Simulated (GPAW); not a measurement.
**SnO2 (Cassiterite): what the settings do to the optical spectrum**

How far do the settings move the optical read-outs of SnO2 (Cassiterite)?

Program: GPAW 26.7.0. Level of theory: DFT, PBE, plane-wave PAW (GPAW data sets), scalar-relativistic, RPA, optical limit. Results are calculated unless marked as measured.

## 1. Set-up

It takes space group P4_2/mnm (No. 136, tetragonal). The conventional cell has a = 4.738 Å, b = 4.738 Å, c = 3.187 Å, α = 90.00°, β = 90.00°, γ = 90.00°. Sn has 6 O at 2.05 to 2.06 Å nearest. Nearest to O lie 3 Sn at 2.05 to 2.06 Å. Farther neighbours and most contacts between anions are not listed.

Coordinates:

```cif
data_structure
_symmetry_space_group_name_H-M 'P4_2/mnm'
_symmetry_Int_Tables_number 136
_cell_length_a 4.7380
_cell_length_b 4.7380
_cell_length_c 3.1865
_cell_angle_alpha 90.000
_cell_angle_beta 90.000
_cell_angle_gamma 90.000
_cell_volume 71.53
loop_
_atom_site_label
_atom_site_type_symbol
_atom_site_symmetry_multiplicity
_atom_site_Wyckoff_symbol
_atom_site_fract_x
_atom_site_fract_y
_atom_site_fract_z
_atom_site_occupancy
Sn1 Sn 2 a 0.50000 0.50000 0.50000 1
O1 O 4 f 0.80710 0.19290 0.50000 1
```

## 2. Bands for the response

At the fixed density, many empty bands are solved on the mesh of the response, since the spectrum sums over them.

This step: DFT, PBE, plane-wave PAW (GPAW data sets), scalar-relativistic, bands at fixed density (GPAW 26.7.0).

Contents of nscf.py:

```python
from ase.dft.bandgap import bandgap
from gpaw import GPAW, FermiDirac

calc = GPAW('gs.gpw').fixed_density(kpts={'size': (7, 7, 10), 'gamma': True}, nbands=72, convergence={'bands': 66},
                                    occupations=FermiDirac(0.001), txt='nscf.txt')
print('gap (eV)', bandgap(calc, output=None)[0])
print('direct gap (eV)', bandgap(calc, direct=True, output=None)[0])
print('top band over the Fermi level (eV)', min(calc.get_eigenvalues(kpt=k)[65] for k in range(len(calc.get_ibz_k_points()))) - calc.get_fermi_level())
calc.write('full.gpw', mode='all')
```

Run with:

```console
> OMP_NUM_THREADS=1 python nscf.py
```

Numbers of over 12 decimals in the logs are rounded to 6 here.

Output:

```text
Diagonalizing LCAO Hamiltonian
Converting LCAO to pw mode
convergence criteria:
- Maximum integral of absolute [eigenst]ate change: 4e-08 eV^2 / valence electron
maximum number of iterations: 150

SCF iterations
|iter     |      energy | eigst |  dens |
|iter:   1||             | +3.36 |       |
|iter:   2||             | +2.13 |       |
|iter:   3||             | +1.08 |       |
[...]
|iter:  21||             | -6.96 |       |
|iter:  22||             | -7.27 |       |
|iter:  23||             | -7.54c|       |
SCF steps: 23
  __  _  _
 | _ |_)|_||  |
 |__||  | ||/\| - 26.7.0

Versions:
  Python: 3.12.14
  ASE:    3.29.0
  Numpy:  2.5.5
  Scipy:  1.18.1
  Libxc:  7.0.0

Input parameters:
  mode=PW(ecut=550.0),
  convergence={'bands': 66},
  gpts=array([27, 27, 18]),
  kpts=MonkhorstPack(size=(7, 7, 10), gamma=True),
  maxiter=150,
  nbands=72,
  occupations=Occupations(name='fermi-dirac', width=0.001, fixmagmom=False),
  parallel={},
  xc=XC(name='PBE')

--- standard output ---
gap (eV) 1.292863
direct gap (eV) 1.292863
top band over the Fermi level (eV) 33.416282
```

The job ended after 9.7 min (1 thread of Arm Neoverse V1, shared host; peak memory 0.48 GiB).

Numbers from this step:

| Item | Value |
| --- | --- |
| gap on the k-mesh | 1.293 eV |
| direct gap on the mesh | 1.293 eV |

## 3. Dielectric function, RPA

Transitions between filled and empty bands, summed over the zone, give the optical response, so mesh, band count and broadening shape it.

The induced potential is part of this response.

This step: DFT, PBE, plane-wave PAW (GPAW data sets), scalar-relativistic, RPA, optical limit (GPAW 26.7.0).

Contents of df.py:

```python
from gpaw.response.df import DielectricFunction

df = DielectricFunction('full.gpw', frequencies={'type': 'nonlinear', 'domega0': 0.03, 'omega2': 8},
                        ecut=70,
                        eta=0.12,
                        nbands=66,
                        txt='df.txt')
for direction in ['x', 'z']:
    df.get_dielectric_function(xc='RPA', direction=direction, filename=f'df_{direction}.csv')
```

Run with:

```console
> OMP_NUM_THREADS=1 python df.py
```

Output:

```text
Using integrator: PointIntegrator
NonLinearFrequencyDescriptor(from 0.000 to 57.539 eV, 483 points)
Nonperiodic BCs:  [False False False]
Using integrator: PointIntegrator
NonLinearFrequencyDescriptor(from 0.000 to 57.539 eV, 483 points)
Nonperiodic BCs:  [False False False]

Calculating chi0 body with:
    Ground state adapter containing:
    Number of spins: 1
    Number of kpoints: 490
    Number of irreducible kpoints: 96
    Number of completely occupied states: 26
    Number of partially occupied states: 26

    Linear response parametrization:
    q_c: [0.0, 0.0, 0.0]
[...]
Calculating chi0 optical extensions with:
    Ground state adapter containing:
    Number of spins: 1
    Number of kpoints: 490
    Number of irreducible kpoints: 96
    Number of completely occupied states: 26
    Number of partially occupied states: 26

    Linear response parametrization:
    Number of frequency points: 483
    Planewave cutoff: 70.0
    Number of bands: 66
    Number of planewaves: 97
    Broadening (eta): 0.12
Integrating chi0 head and wings.

Symmetries of q_c:
    Direct symmetries (Uq -> q): 8
    Indirect symmetries (TUq -> q): 0
In total 8 allowed symmetries.

96 groups of equivalent kpoints. 80.408163% reduction.

Integral kind: spectral function wings
```

Run time: 67 s. Hardware: 1 thread; peak memory 0.49 GiB.

This step gave:

```
electronic dielectric constant ε∞, mean over x, y and z (by symmetry where fewer were run) : 4.228
```

The Im ε has structure finer than the step of the table below, so its rows give means over 0.5 eV, whole bins alone (the curve runs from 0 to 14.0 eV). Peaks (eV: height): E ∥ x 3.06: 1.52, 6.93: 4.03, 9.82: 4.55; E ∥ z 6.71: 3.92, 8.83: 8.16, 9.82: 5.26.

Sum at mesh points, not converged in k; values under the direct gap are tails of Lorentzian lines. Im ε against photon energy; means over each step:

| photon energy (eV) | E ∥ x | E ∥ z |
| --- | --- | --- |
| 0.5 | 0.0120 | 0.00805 |
| 1.0 | 0.0287 | 0.0172 |
| 1.5 | 0.0713 | 0.0290 |
| 2.0 | 0.399 | 0.0481 |
| 2.5 | 0.732 | 0.0964 |
| 3.0 | 1.13 | 0.419 |
| 3.5 | 1.06 | 0.888 |
| 4.0 | 1.35 | 1.41 |
| 4.5 | 1.25 | 1.68 |
| 5.0 | 1.49 | 1.86 |
| 5.5 | 1.59 | 2.36 |
| 6.0 | 2.48 | 2.34 |
| 6.5 | 3.17 | 3.34 |
| 7.0 | 3.79 | 3.15 |
| 7.5 | 2.90 | 4.03 |
| 8.0 | 2.43 | 5.75 |
| 8.5 | 2.49 | 6.84 |
| 9.0 | 3.14 | 6.97 |
| 9.5 | 3.53 | 4.29 |
| 10.0 | 3.94 | 4.84 |
| 10.5 | 3.06 | 3.75 |
| 11.0 | 2.79 | 2.69 |
| 11.5 | 2.48 | 2.48 |
| 12.0 | 2.23 | 1.68 |
| 12.5 | 2.12 | 1.86 |
| 13.0 | 2.38 | 2.17 |
| 13.5 | 2.71 | 2.52 |

## 4. ALDA kernel with scissors of 2 eV

ALDA on top of RPA lets exchange and correlation respond too.

This step: DFT, PBE, plane-wave PAW (GPAW data sets), scalar-relativistic, linear-response TDDFT with the ALDA kernel, optical limit (GPAW 26.7.0).

Edit df.py of step 3 so:

```diff
@@ -6,4 +6,5 @@
                         nbands=66,
+                        eshift=2,
                         txt='df.txt')
 for direction in ['x', 'z']:
-    df.get_dielectric_function(xc='RPA', direction=direction, filename=f'df_{direction}.csv')
+    df.get_dielectric_function(xc='ALDA', direction=direction, filename=f'df_{direction}.csv')
```

Run with:

```console
> OMP_NUM_THREADS=1 python df.py
```

Output:

```text
Using integrator: PointIntegrator
NonLinearFrequencyDescriptor(from 0.000 to 57.539 eV, 483 points)
Nonperiodic BCs:  [False False False]
Using integrator: PointIntegrator
NonLinearFrequencyDescriptor(from 0.000 to 57.539 eV, 483 points)
Nonperiodic BCs:  [False False False]

Calculating chi0 body with:
    Ground state adapter containing:
    Number of spins: 1
    Number of kpoints: 490
    Number of irreducible kpoints: 96
    Number of completely occupied states: 26
    Number of partially occupied states: 26

    Linear response parametrization:
    q_c: [0.0, 0.0, 0.0]
[...]
Calculating chi0 optical extensions with:
    Ground state adapter containing:
    Number of spins: 1
    Number of kpoints: 490
    Number of irreducible kpoints: 96
    Number of completely occupied states: 26
    Number of partially occupied states: 26

    Linear response parametrization:
    Number of frequency points: 483
    Planewave cutoff: 70.0
    Number of bands: 66
    Number of planewaves: 97
    Broadening (eta): 0.12
Integrating chi0 head and wings.

Symmetries of q_c:
    Direct symmetries (Uq -> q): 8
    Indirect symmetries (TUq -> q): 0
In total 8 allowed symmetries.

96 groups of equivalent kpoints. 80.408163% reduction.

Integral kind: spectral function wings
```

The job ended after 80 s (1 thread; peak memory 1.1 GiB).

This step gave:

- electronic dielectric constant ε∞, mean over x, y and z (by symmetry where fewer were run): 3.630
- main peak of Im epsilon, first axis: 11.79 eV

The Im ε, E ∥ x has structure finer than the step of the table below, so its rows give means over 0.5 eV, whole bins alone (the curve runs from 0 to 14.0 eV). Peaks (eV: height): base run 3.06: 1.52, 6.93: 4.03, 9.82: 4.55; ALDA kernel with scissors of 2 eV 5.08: 1.54, 8.89: 4.00, 11.79: 4.73.

The runs together, line E ∥ x. Table of Im ε, E ∥ x by photon energy; means over each step:

| photon energy (eV) | base run | ALDA kernel with scissors of 2 eV |
| --- | --- | --- |
| 0.5 | 0.0120 | 0.00357 |
| 1.0 | 0.0287 | 0.00740 |
| 1.5 | 0.0713 | 0.0119 |
| 2.0 | 0.399 | 0.0175 |
| 2.5 | 0.732 | 0.0257 |
| 3.0 | 1.13 | 0.0399 |
| 3.5 | 1.06 | 0.0810 |
| 4.0 | 1.35 | 0.409 |
| 4.5 | 1.25 | 0.746 |
| 5.0 | 1.49 | 1.15 |
| 5.5 | 1.59 | 1.07 |
| 6.0 | 2.48 | 1.36 |
| 6.5 | 3.17 | 1.25 |
| 7.0 | 3.79 | 1.48 |
| 7.5 | 2.90 | 1.59 |
| 8.0 | 2.43 | 2.46 |
| 8.5 | 2.49 | 3.14 |
| 9.0 | 3.14 | 3.78 |
| 9.5 | 3.53 | 2.93 |
| 10.0 | 3.94 | 2.48 |
| 10.5 | 3.06 | 2.57 |
| 11.0 | 2.79 | 3.22 |
| 11.5 | 2.48 | 3.68 |
| 12.0 | 2.23 | 4.07 |
| 12.5 | 2.12 | 3.16 |
| 13.0 | 2.38 | 2.81 |
| 13.5 | 2.71 | 2.53 |

ε∞ goes from 4.23 to 3.63, at about the same cost with the bands' step included (this step alone took 80 s, against 67 s). Kernel and scissors change together here, so their effects are mixed.

## 5. What came out

- electronic dielectric constant ε∞, mean over x, y and z (by symmetry where fewer were run) (RPA): 4.23

**Reading.** ε∞ moves in “ALDA kernel with scissors of 2 eV” (-14 %). On the mesh the gap is 1.29 eV and the least direct gap 1.29 eV. In the base spectrum excitons and phonon-assisted transitions are missing; PBE gaps are as a rule too small, which pulls the onset down and ε∞ up. Spin-orbit coupling is left out although heavy atoms are present. In this version of GPAW the matrix elements of the optical limit are incomplete, which can lower ε − 1 by up to a tenth where first-row anions or d states rule, and shift it by more in d metals. In the base run the sum runs over mesh points 0.20 Å⁻¹ apart with no interpolation, so peaks are partly noise of the mesh; over so small a direct gap single mesh points weigh heavily, so ε∞, n and their changes from run to run can be far off.

[Machine, clock and banner lines and Python warnings are left out of the logs.]

[Logs are printed without paths, hosts, clocks, repeated set-up lines and the standing remarks that a program may print on its own settings, such as how far it seeks lower states.]

[Hosts, paths, dates, database ids (printed as entryN), source tags and the programs' standing remarks are cut or masked in the printed files.]
